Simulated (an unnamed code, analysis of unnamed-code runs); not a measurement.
# AlAs (F-43m): C_As, q = −1, part 2 of 2

One charge state (−1) of a substitutional impurity in AlAs (F-43m), run in a cell of 64 host atoms with 1 As taken out and 1 C put in.

unnamed code; plane-wave PAW DFT, PBE; relaxation and single points of a defect supercell at fixed charge in a uniform background.

So far: Starting point; Geometry, PBE.

### Step 3. Levels and charges at this geometry

Level of this step: plane-wave PAW DFT, PBE; single point of a charged defect supercell on the structure relaxed with PBE (unnamed code).

The relaxed structure is kept and the sampling changed to a 2×2×2 shifted mesh. This run also reports how far each state near the gap is spread.

The sampling is now a 2×2×2 shifted mesh.

qm1.point/input.yaml reads:

```yaml
crystal:
  checkpoint: "../qm1.relax_smeared.run"
  host: checkpoint
total_charge: -1
basis:
  ecutwfc: 420
  xc_grid: 2
hamiltonian:
  xc: pbe
kpoints:
  mp_grid: { grid: [2, 2, 2], shift: [0.5, 0.5, 0.5] }
scf:
  occupations: { method: fermi_dirac, width: 0.01 }
  max_iter: 60
output:
  forces: true
  eigenvalues: true
  charged_corrections:
    epsilon: 9.5
    static_epsilon: 11.56
    defect_position: [0.375, 0.375, 0.375]
  eigenstates: { localisation: true }
  populations: true
  band_densities: [{ bands: [v1, v1] }, { bands: [c1, c1] }]
  write_density: true
  write_potential: true
  volumetric_format: npy
checkpoint:
  read: "../qm1.relax_smeared.run"
  write: "../qm1.point.run"
  compress: false
  write_wavefunctions: false
  write_every: 100000
```

The run is started by

```sh
$ dft run input.yaml --threads 8 --pin off --max-ram 14131MiB --backend cpu --events-out ev --progress --plain --runs-dir out
```

Numbers of over 12 decimals in the logs are rounded to 6 here.

Output:

```text
[...]
Warning: at least one further symmetry operation maps every atom of the structure, as the run holds it, onto an atom to within 2.47e-5 (fractional), and is not used: no operation is sought that the atoms, as the run holds them, miss by more than 2.00e-5, [...]
crystal.checkpoint: the structure is that of <dir>, a `relax` run, at its step 6: its result, under pbe at a charge of -1 e; 64 atoms read, 0 with a starting moment; crystal.structure_sha256 for this input is
[...]
Crystal: 64 atoms, lattice volume = 1503.393 Å³
Basis set: ecut = 420 eV, 29423 PW (Γ), exchange–correlation on 160×160×160 points (8 copies of the dense FFT grid, shifted against one another)
Bands: 347, of which v1, the nominal top of the filled ones, is band 283 counted from 1 (282 counted from 0)
Symmetry: 1 space group operations
[...]
k-points: 4 of 8 (time reversal used)
[...]
iter 1 solved again at ethr=1.96e-5 eV; its pass at ethr=3.10e-3 eV (dr2=1.11e-1 eV) is discarded
[...]
SCF iter   8: F=-168014.163230 eV  HF=-168014.163230 eV  |F-HF|=1.74e-8  |Δ(HF+E_count)|=   1.08e-7  Δρ=9.39e-7  dr2=1.48e-8  ethr=1.77e-11  ⟨swp⟩=12.0  Hψ=9111  notcnv=0
SCF 1 converged in 8 iterations: F = -168014.163230 eV  dr2 = 1.48e-8
[...]
SCF converged after 8 iterations
Free energy (F): -168014.163230 eV
[...]
Internal energy: -168014.163230 eV  (E = F + TS)
E sigma→0 (E₀):  -168014.163230 eV
Fermi energy:    6.736771 eV
[...]
--- Forces (eV/Å), atoms counted from 1 ---
  atom   1  Al    -0.00199628    -0.00224605     0.00207690
  atom   2  Al    -0.01204207    -0.00461058     0.00487985
  [... 4 atoms left out ...]
  atom   7  As     0.01915018     0.01083455    -0.01065601
  atom   8  C      0.00048133     0.00025757     0.00085996
  [... 3 atoms left out ...]
  atom  12  Al     0.00822966    -0.00846600    -0.00833295
  [... 6 atoms left out ...]
  atom  19  Al     0.00790583     0.00909175     0.00777466
  [... 14 atoms left out ...]
  atom  34  Al    -0.00776391     0.00888768    -0.00856487
  [... 2 atoms left out ...]
  atom  37  As    -0.01037964    -0.01902650    -0.01039095
  atom  38  As    -0.01038095     0.01044749     0.01915378
  [... 7 atoms left out ...]
  atom  46  As    -0.01069756    -0.01047895    -0.01925611
  [... 6 atoms left out ...]
  atom  53  As    -0.01024769     0.01907483     0.01090590
  [... 3 atoms left out ...]
  atom  57  Al    -0.00837983    -0.00859569     0.00792826
  [... 7 atoms left out ...]
  max |Σ_I F_I| component: 7.04e-7 eV/Å
--- Charged-cell corrections in eV (Makov–Payne, q = -1.000 e, ε = 9.500 of the electrons, 11.560 with the ions) ---
[...]
E_corr1          = +0.187706  (monopole, q²α_M/2εL)
  F Makov-Payne    = n/a  (the rows are of the electrons' constant alone; dft place-levels tells what screens the charge)
[...]
--- Band table (eV) ---
[...]
[... further k-points left out ...]
--- Löwdin populations: 64 sites ---
  site symbol       q [e]
     0     Al      2.6209
     1     Al      2.6325
  [... 4 atoms left out ...]
     6     As     15.3509
     7      C      5.0741
  [... 3 atoms left out ...]
    11     Al      2.4765
  [... 6 atoms left out ...]
    18     Al      2.4765
  [... 14 atoms left out ...]
    33     Al      2.4765
  [... 2 atoms left out ...]
    36     As     15.3509
    37     As     15.3509
  [... 7 atoms left out ...]
    45     As     15.3509
  [... 6 atoms left out ...]
    52     As     15.3509
  [... 3 atoms left out ...]
    56     Al      2.4765
  [... 7 atoms left out ...]
  spilling = 0.002879 (of n_electrons = 566.000000)
--- Band densities, each state counted as filled ---
  window                                       electrons  max residual (eV)  cut levels
  bands: [v1, v1]                               2.000000             1.9e-9           4
  bands: [c1, c1]                               2.000000             1.7e-4           4
```

Run time: 2.6 min. Hardware: 8 threads of Arm Neoverse N1, shared host; peak memory 8.6 GiB; 20 min of CPU time.

In the SCF lines HF is the Harris–Foulkes energy and dr2 the Hartree energy of the density residual, in eV; the loop may stop once dr2 is under the threshold and the program's other checks hold. Hψ counts applications of the Hamiltonian.

Under PBE at a 2×2×2 shifted mesh the largest force component on this structure is 0.02 eV/Å.

From eigenstates.tsv, first k-point; energies on the run's zero. The participation number counts the atoms that a state is spread over, of 64; bands count from 0.

```
spin  band  energy (eV)  occupation  participation  largest share on  share
both   277        5.206        2.00           48.5               As7   0.03
both   278        5.415        2.00           43.5              As46   0.05
both   279        5.415        2.00           43.5              As31   0.06
both   280        5.473        2.00           41.1              As14   0.04
both   281        5.740        2.00           49.4              As24   0.03
both   282        5.740        2.00           49.4              As40   0.03
both   283        7.733        0.00           58.2              Al12   0.03
both   284        7.733        0.00           58.2              Al19   0.03
both   285        7.802        0.00           53.3              Al10   0.03
both   286        7.949        0.00           54.1               Al1   0.04
both   287        8.267        0.00           43.7               Al9   0.05
```

Under PBE at the first k-point of a 2×2×2 shifted mesh, the highest filled state is spread over 49 of 64 atoms, and the lowest empty one, 1.99 eV above it, is spread over 58 of 64 atoms.

Valence electrons by atom (Löwdin), nearest atoms first, with the excess over far atoms of the same element, which can also hold differences between inequivalent host sites (the log counts sites from 0):

```
atom  distance from the centre (Å)  electrons  excess
  C8                          0.00      5.074       -
Al34                          2.04      2.477  -0.146
Al57                          2.04      2.476  -0.146
Al12                          2.04      2.477  -0.146
Al19                          2.04      2.476  -0.146
As37                          3.95     15.351   0.002
As38                          3.95     15.351   0.002
As46                          3.95     15.351   0.002
```

Smooth density of the highest filled band in the ac plane at fractional y = 0.375, through the centre, with atoms of As and C within 0.45 Å of it.

Ten even steps from '_' (-0.16 × 1e-2 Å⁻³) to '@' (1.07 × 1e-2 Å⁻³), each cell a mean:
```
..................::==++++==--::..................::::------::..
................::==********++--::..............::--====--==--::
................--++++::__==++==::..............::--==..__--==--
................::==**--::++++--::..............::--==::::--==::
................::--++******==--..................::--====----::
........::::......::--------::........::............::::::::::..
....::::------::..................::------::::..................
..::--====**++--::..............::==**++==----::................
::--==::__--++==::..............--++++....--==--................
::==++--..--++--::..............--====::..++++--::..............
::--++++++====--::..............::--==++++++==::................
..::--------::::..................::--------::........::::::....
....................::::::::......................::--======--::
::................::--++++==::..................::==**++++**++--
::................::++%%@@##--::..............::--****::__==##==
::................::==##%%**--::..............::--++**--::++**==
....................::------::..................::--++++++++==--
....::::::::::......................::::::::......::::------::..
..::--======--::................::::--======--::................
::==**++======--::..............::========**++--::..............
::==++::__::++==::..............--++==..__==++--::..............
::------::==**==::..............--++++--::----::................
..::::--==++==--................::--++++==--::..................
....::::::::::......::::::::......::::::::::....................
```
Columns run along a (11.5 Å), rows up along c (11.5 Å). Atoms in or near the plane, at fractional coordinates: As at (0.13, 0.13), C at (0.37, 0.38), As at (0.13, 0.62), As at (0.37, 0.88), As at (0.62, 0.13), As at (0.87, 0.38), As at (0.62, 0.62), As at (0.87, 0.88).

Smooth density of the lowest empty band in the ac plane at fractional y = 0.375, through the centre, with atoms of As and C within 0.45 Å of it.

Values in units of 1e-3 Å⁻³, 13 rows by 16 columns, each cell a mean:
```
2.2 2.7 2.8 2.1 1.1 0.8 0.9 0.9 1.9 2.7 2.8 2.4 1.4 0.8 0.8 1.1
2.4 3.1 3.2 2.7 1.4 0.6 0.8 1.0 2.4 3.1 3.2 2.7 1.3 0.6 0.8 0.9
2.2 2.8 2.8 2.2 1.1 0.8 0.9 0.9 1.9 2.7 2.8 2.4 1.4 0.8 0.8 1.1
1.3 1.2 1.4 0.8 1.2 2.2 2.3 1.5 0.7 1.2 1.3 1.2 2.0 2.4 2.5 2.2
1.3 1.1 0.6 1.2 2.2 3.5 3.7 2.7 1.3 1.0 0.8 1.1 2.4 3.1 3.2 2.7
1.1 1.1 1.2 1.0 2.8 4.7 4.9 3.5 1.2 1.1 1.2 0.9 2.1 2.9 3.0 2.4
1.0 1.6 2.3 2.1 2.1 3.0 3.2 2.3 2.0 2.3 1.8 1.1 1.1 1.6 1.7 1.2
2.1 3.2 4.3 4.6 2.4 0.7 0.7 1.7 4.3 4.6 3.5 2.3 1.2 0.6 0.6 0.9
2.1 3.2 4.3 4.6 2.4 0.7 0.7 1.7 4.3 4.6 3.5 2.4 1.3 0.6 0.6 0.9
1.0 1.6 2.3 2.1 2.1 3.0 3.2 2.2 2.0 2.3 1.9 1.1 1.1 1.6 1.7 1.2
1.0 1.1 1.2 1.0 2.8 4.7 4.9 3.5 1.2 1.2 1.2 0.9 2.0 2.9 3.0 2.4
1.3 1.1 0.5 1.3 2.2 3.6 3.7 2.7 1.3 1.0 0.8 1.2 2.4 3.1 3.2 2.7
1.3 1.1 1.4 0.7 1.2 2.2 2.3 1.5 0.7 1.2 1.3 1.1 2.0 2.5 2.5 2.2
```
Columns run along a (11.5 Å), rows up along c (11.5 Å). Atoms in or near the plane, at fractional coordinates: As at (0.13, 0.13), C at (0.37, 0.38), As at (0.13, 0.62), As at (0.37, 0.88), As at (0.62, 0.13), As at (0.87, 0.38), As at (0.62, 0.62), As at (0.87, 0.88).

Electrostatic potential energy in the ac plane at fractional y = 0.375, through the centre, with atoms of As and C within 0.45 Å of it. With pseudopotentials it is smooth inside the atoms' cores, unlike the true potential.

Ten even steps from '0' (-12 eV) to '9' (12 eV), each cell a mean:
```
88888888877556788888888887755678
88899988862231378889988886223137
88999998842996168999999874199616
88999998841784168899998884178416
88889888874212578889988887421257
88888888888777888888888888877788
88766678888888888876677888888888
87312137888999888521215788899888
85179715889999987239942788999998
85169615888888887338932788999998
87412147788888887621126788899888
88776777777888777776678888888888
88888887667887767788888887755678
88899887776324777888998886223137
88999888872000588888999874299616
88999888873001688888999884178416
88899887777556777788988887421257
88888887667888766788888888877788
87754577777888777764467888888888
86224226888888887413414788899988
84189815889999887249951788999998
85147416889999887316723788999988
87532367888998888742246888899888
88887888888888888887788888888888
```
Columns run along a (11.5 Å; values clipped at the 3rd and 97th percentile), rows up along c (11.5 Å). Atoms in or near the plane, at fractional coordinates: As at (0.13, 0.13), C at (0.37, 0.38), As at (0.13, 0.62), As at (0.37, 0.88), As at (0.62, 0.13), As at (0.87, 0.38), As at (0.62, 0.62), As at (0.87, 0.88).

### Step 4. A twin run

The first relaxation is repeated from another random start, with a change in its input.

qm1.try0/input.yaml reads:

```yaml
crystal:
  lattice:
    - [11.45576723, 0.0, 0.0]
    - [0.0, 0.0, -11.45576723]
    - [0.0, 11.45576723, 0.0]
  atoms:
    - { symbol: Al, position: [0.0, 0.0, 0.0] }
    - { symbol: Al, position: [0.0, 0.25, 0.25] }
[... 2 atom lines left out ...]
    - { symbol: As, position: [0.125, 0.125, 0.375] }
    - { symbol: As, position: [0.125, 0.375, 0.125] }
    - { symbol: As, position: [0.375, 0.125, 0.125] }
    - { symbol: C, position: [0.375, 0.375, 0.375] }
[... 3 atom lines left out ...]
    - { symbol: Al, position: [0.25, 0.25, 0.5] }
[... 1 atom line left out ...]
    - { symbol: As, position: [0.125, 0.375, 0.625] }
    - { symbol: As, position: [0.375, 0.125, 0.625] }
[... 3 atom lines left out ...]
    - { symbol: Al, position: [0.25, 0.5, 0.25] }
[... 1 atom line left out ...]
    - { symbol: As, position: [0.125, 0.625, 0.375] }
[... 1 atom line left out ...]
    - { symbol: As, position: [0.375, 0.625, 0.125] }
[... 10 atom lines left out ...]
    - { symbol: Al, position: [0.5, 0.25, 0.25] }
[... 22 atom lines left out ...]
    - { symbol: Al, position: [0.5, 0.5, 0.5] }
[... 6 atom lines left out ...]
    - { symbol: As, position: [0.875, 0.875, 0.875] }
  host:
    repeats: [2, 2, 2]
    atoms:
      - { symbol: Al, position: [0.0, 0.0, 0.0] }
      - { symbol: Al, position: [0.0, 0.5, 0.5] }
      # ... 6 more atoms of the perfect host
total_charge: -1
basis:
  ecutwfc: 420
  xc_grid: 2
hamiltonian:
  xc: pbe
kpoints:
  mp_grid: { grid: [1, 1, 1] }
scf:
  occupations: { method: fermi_dirac, width: 0.01 }
  max_iter: 60
output:
  forces: true
  charged_corrections:
    epsilon: 9.5
    static_epsilon: 11.56
    defect_position: [0.375, 0.375, 0.375]
relax:
  f_tol: 0.01
  max_steps: 40
  random_displacement: { amplitude: 0.3, seed: 2325 }
```

Output:

```text
[...]
Crystal: 64 atoms, lattice volume = 1503.393 Å³
Basis set: ecut = 420 eV, 29423 PW (Γ), exchange–correlation on 160×160×160 points (8 copies of the dense FFT grid, shifted against one another)
Bands: 347, of which v1, the nominal top of the filled ones, is band 283 counted from 1 (282 counted from 0)
Symmetry: 1 space group operations
k-points: 1
[...]
SCF iter   1: F=—  HF=-167976.788275 eV  |F-HF|=—  |Δ(HF+E_count)|=         —  Δρ=6.40e-3  dr2=1.92e0  ethr=1.77e-3  ⟨swp⟩=6.0  Hψ=1485  notcnv=0  defer=37
[...]
SCF iter  10: F=-167976.493005 eV  HF=-167976.493005 eV  |F-HF|=2.59e-7  |Δ(HF+E_count)|=   9.05e-7  Δρ=2.66e-6  dr2=3.78e-7  ethr=4.42e-10  ⟨swp⟩=3.0  Hψ=924  notcnv=0
SCF 1 converged in 10 iterations: F = -167976.493005 eV  dr2 = 3.78e-7
[...]
relax step   1: F+E_penalty+E_count = -167976.49300459 eV  Δ(F+E_penalty+E_count) = +0.000e0 eV  max|allowed force component| = 6.134e0 eV/Å  Δτ_max = 0.0000 Å  (10 SCF iters, dr2 threshold 2.50e-6 eV, accepted)
[...]
relax step   2: F+E_penalty+E_count = -167998.14260273 eV  Δ(F+E_penalty+E_count) = -2.165e1 eV  max|allowed force component| = 2.948e0 eV/Å  Δτ_max = 0.1948 Å  (7 SCF iters, dr2 threshold 1.00e-4 eV, accepted)
[...]
relax step   5: F+E_penalty+E_count = -168010.21491404 eV  Δ(F+E_penalty+E_count) = -9.880e-1 eV  max|allowed force component| = 4.961e-2 eV/Å  Δτ_max = 0.1858 Å  (6 SCF iters, dr2 threshold 1.00e-4 eV, accepted)
[...]
relax step   8: F+E_penalty+E_count = -168010.21842726 eV  Δ(F+E_penalty+E_count) = -7.451e-9 eV  max|allowed force component| = 3.911e-3 eV/Å  Δτ_max = 0.0000 Å  (3 SCF iters, accepted)
NSCF: frozen V_eff on 1 k-points
[...]
SCF converged after 3 iterations
Free energy (F): -168010.218427 eV
[...]
Internal energy: -168010.218427 eV  (E = F + TS)
E sigma→0 (E₀):  -168010.218427 eV
Fermi energy:    6.622213 eV
[...]
--- Forces (eV/Å), atoms counted from 1 ---
  atom   1  Al    -0.00101450    -0.00050792     0.00011370
  atom   2  Al    -0.00135411     0.00061178     0.00022185
  [... 2 atoms left out ...]
  atom   5  As     0.00177090    -0.00030179    -0.00350038
  [... 2 atoms left out ...]
  atom   8  C     -0.00160237     0.00088667     0.00152224
  [... 3 atoms left out ...]
  atom  12  Al    -0.00371408     0.00339665     0.00211083
  [... 1 atom left out ...]
  atom  14  As     0.00371835    -0.00322141    -0.00071018
  atom  15  As     0.00066193    -0.00219721    -0.00244643
  [... 3 atoms left out ...]
  atom  19  Al    -0.00027485    -0.00188578    -0.00155149
  [... 3 atoms left out ...]
  atom  23  As     0.00061291     0.00215368     0.00373300
  [... 7 atoms left out ...]
  atom  31  As    -0.00029668    -0.00224772     0.00252177
  [... 2 atoms left out ...]
  atom  34  Al     0.00358396    -0.00042963    -0.00022431
  [... 22 atoms left out ...]
  atom  57  Al     0.00154458     0.00109780    -0.00120673
[...]
max |Σ_I F_I| component: 1.70e-6 eV/Å
--- Charged-cell corrections in eV (Makov–Payne, q = -1.000 e, ε = 11.560) ---
[...]
E_corr1          = +0.154257  (monopole, q²α_M/2εL)
[...]
--- Band table (eV) ---
[...]
--- Relaxed structure (8 steps of the walk, 8 accepted, 0 SCFs on fresh bases) ---
  F+E_penalty+E_count = -168010.21842726 eV   max|allowed force component| = 3.911e-3 eV/Å
  atoms:
    - { symbol: Al, position: [0.000831, -0.000818, -0.000436] }
    - { symbol: Al, position: [0.002870, 0.249176, 0.249493] }
[...]
- { symbol: As, position: [0.131872, 0.130172, 0.375937] }
[...]
- { symbol: C, position: [0.375682, 0.374022, 0.374261] }
[...]
- { symbol: Al, position: [0.272819, 0.271135, 0.477152] }
    [... 1 atom left out ...]
    - { symbol: As, position: [0.131812, 0.372311, 0.618136] }
    - { symbol: As, position: [0.374022, 0.130181, 0.618135] }
[...]
- { symbol: Al, position: [0.272737, 0.476885, 0.271415] }
[...]
- { symbol: As, position: [0.374030, 0.617852, 0.130532] }
    [... 7 atoms left out ...]
    - { symbol: As, position: [0.377255, 0.617779, 0.618095] }
    [... 2 atoms left out ...]
    - { symbol: Al, position: [0.478493, 0.271079, 0.271366] }
    [... 22 atoms left out ...]
    - { symbol: Al, position: [0.478577, 0.476891, 0.477158] }
    [... 7 atoms left out ...]
```

Run time: 79 s. Hardware: 8 threads; peak memory 1.8 GiB; 9.7 min of CPU time.

The change under test: another random start. Keys that steer the run, such as step limits, occupations and the start, can differ too, as the input shows.

Relaxation path:

```
step  energy less that of the first step (eV)  largest force component (eV/Å)
   1                                   0.0000                          6.1342
   2                                 -21.6496                          2.9481
   3                                 -29.5201                          1.5908
   4                                 -32.7339                          0.9349
   5                                 -33.7219                          0.0496
   6                                 -33.7219                          0.0497
   7                                 -33.7254                          0.0039
   8                                 -33.7254                          0.0039
```

The atoms that moved most (Å, from the sites as typed, ahead of the random displacement, the mean shift of all atoms taken out):

```
atom      dx      dy      dz  length
Al12   0.254  -0.254  -0.254   0.440
Al57  -0.253  -0.254   0.253   0.439
Al34  -0.254   0.253  -0.253   0.439
Al19   0.253   0.253   0.253   0.438
As31   0.018  -0.071   0.071   0.102
 As5   0.071   0.019  -0.071   0.102
As37  -0.072  -0.019  -0.070   0.102
As38  -0.071   0.071   0.018   0.102
```

With the change (another random start) the relaxation ends 0.000 eV above the first, level with it.

From the caveats of place-levels on the PBE run of this state at a 2×2×2 shifted mesh, each cut to its opening words:

- charge −1: how wide its charge is, is not read beside other atoms or cores, and a band state would take no correction

The relaxation ends 527 meV an atom lower than the displaced start, with a largest force component of 0.0039 eV/Å.

### Step 5. Outcome

```
charge                                                                 : −1
total moment                                                           : none, the run has no spin polarisation
energy gained in the first finished relaxation of this state as set up : 3.68 eV, from the randomly displaced start
largest displacement from the ideal sites                              : 0.44 Å
neighbours of C8                                                       : Al 2.04, Al 2.04, Al 2.04, Al 2.04, As 3.95, As 3.95, As 3.95, As 3.95, As 3.95, As 3.95, As 3.95, As 3.95, As 3.95, As 3.95 Å
move of C8 off its site                                                : 0.00 Å
highest filled state at the first k-point                              : spread over 49 of 64 atoms
lowest empty state at the first k-point                                : 1.99 eV above it, spread over 58 of 64 atoms
```

**Reading.** At charge −1 the cell relaxes by 3.68 eV from its start (a figure that depends in part on that start) in its first finished relaxation; after the last one (PBE) atoms stand up to 0.44 Å from the ideal sites; at the first k-point the highest filled state is spread over 49 of 64 atoms and the lowest empty one lies 1.99 eV above it. place-levels (PBE) holds charge −1 at 0 μB, and puts (0/−1) at 0.05 eV above the valence top, with a gap of 1.50 eV. The energy fell by 3.677 eV from the randomly displaced start; against the sites as typed, Al57 ends farthest off, by 0.44 Å, once the mean shift is taken out. Against a neutral run at the same places, place-levels reads the difference in charge as wide (5.12 Å where it is widest against the cell, wide from 1.98 Å); the carrier so read can be that of either run. With the change (another random start) the relaxation ends 0.000 eV above the first, level with it. Keep in mind: PBE makes the gap too small and tends to spread out bound carriers.

[Logs are printed without paths, hosts, clocks, repeated set-up lines and the standing remarks that a program may print on its own settings, such as how far it seeks lower states.]

[Hosts, paths, dates, database ids (printed as entryN), source tags and the programs' standing remarks are cut or masked in the printed files.]

[A defect's name tells the site on which it was built; relaxed atoms can leave that site.]

[For some hosts the program warned that the k-mesh of the response run may be too coarse for force constants and the static dielectric constant; such warnings are not shown here.]
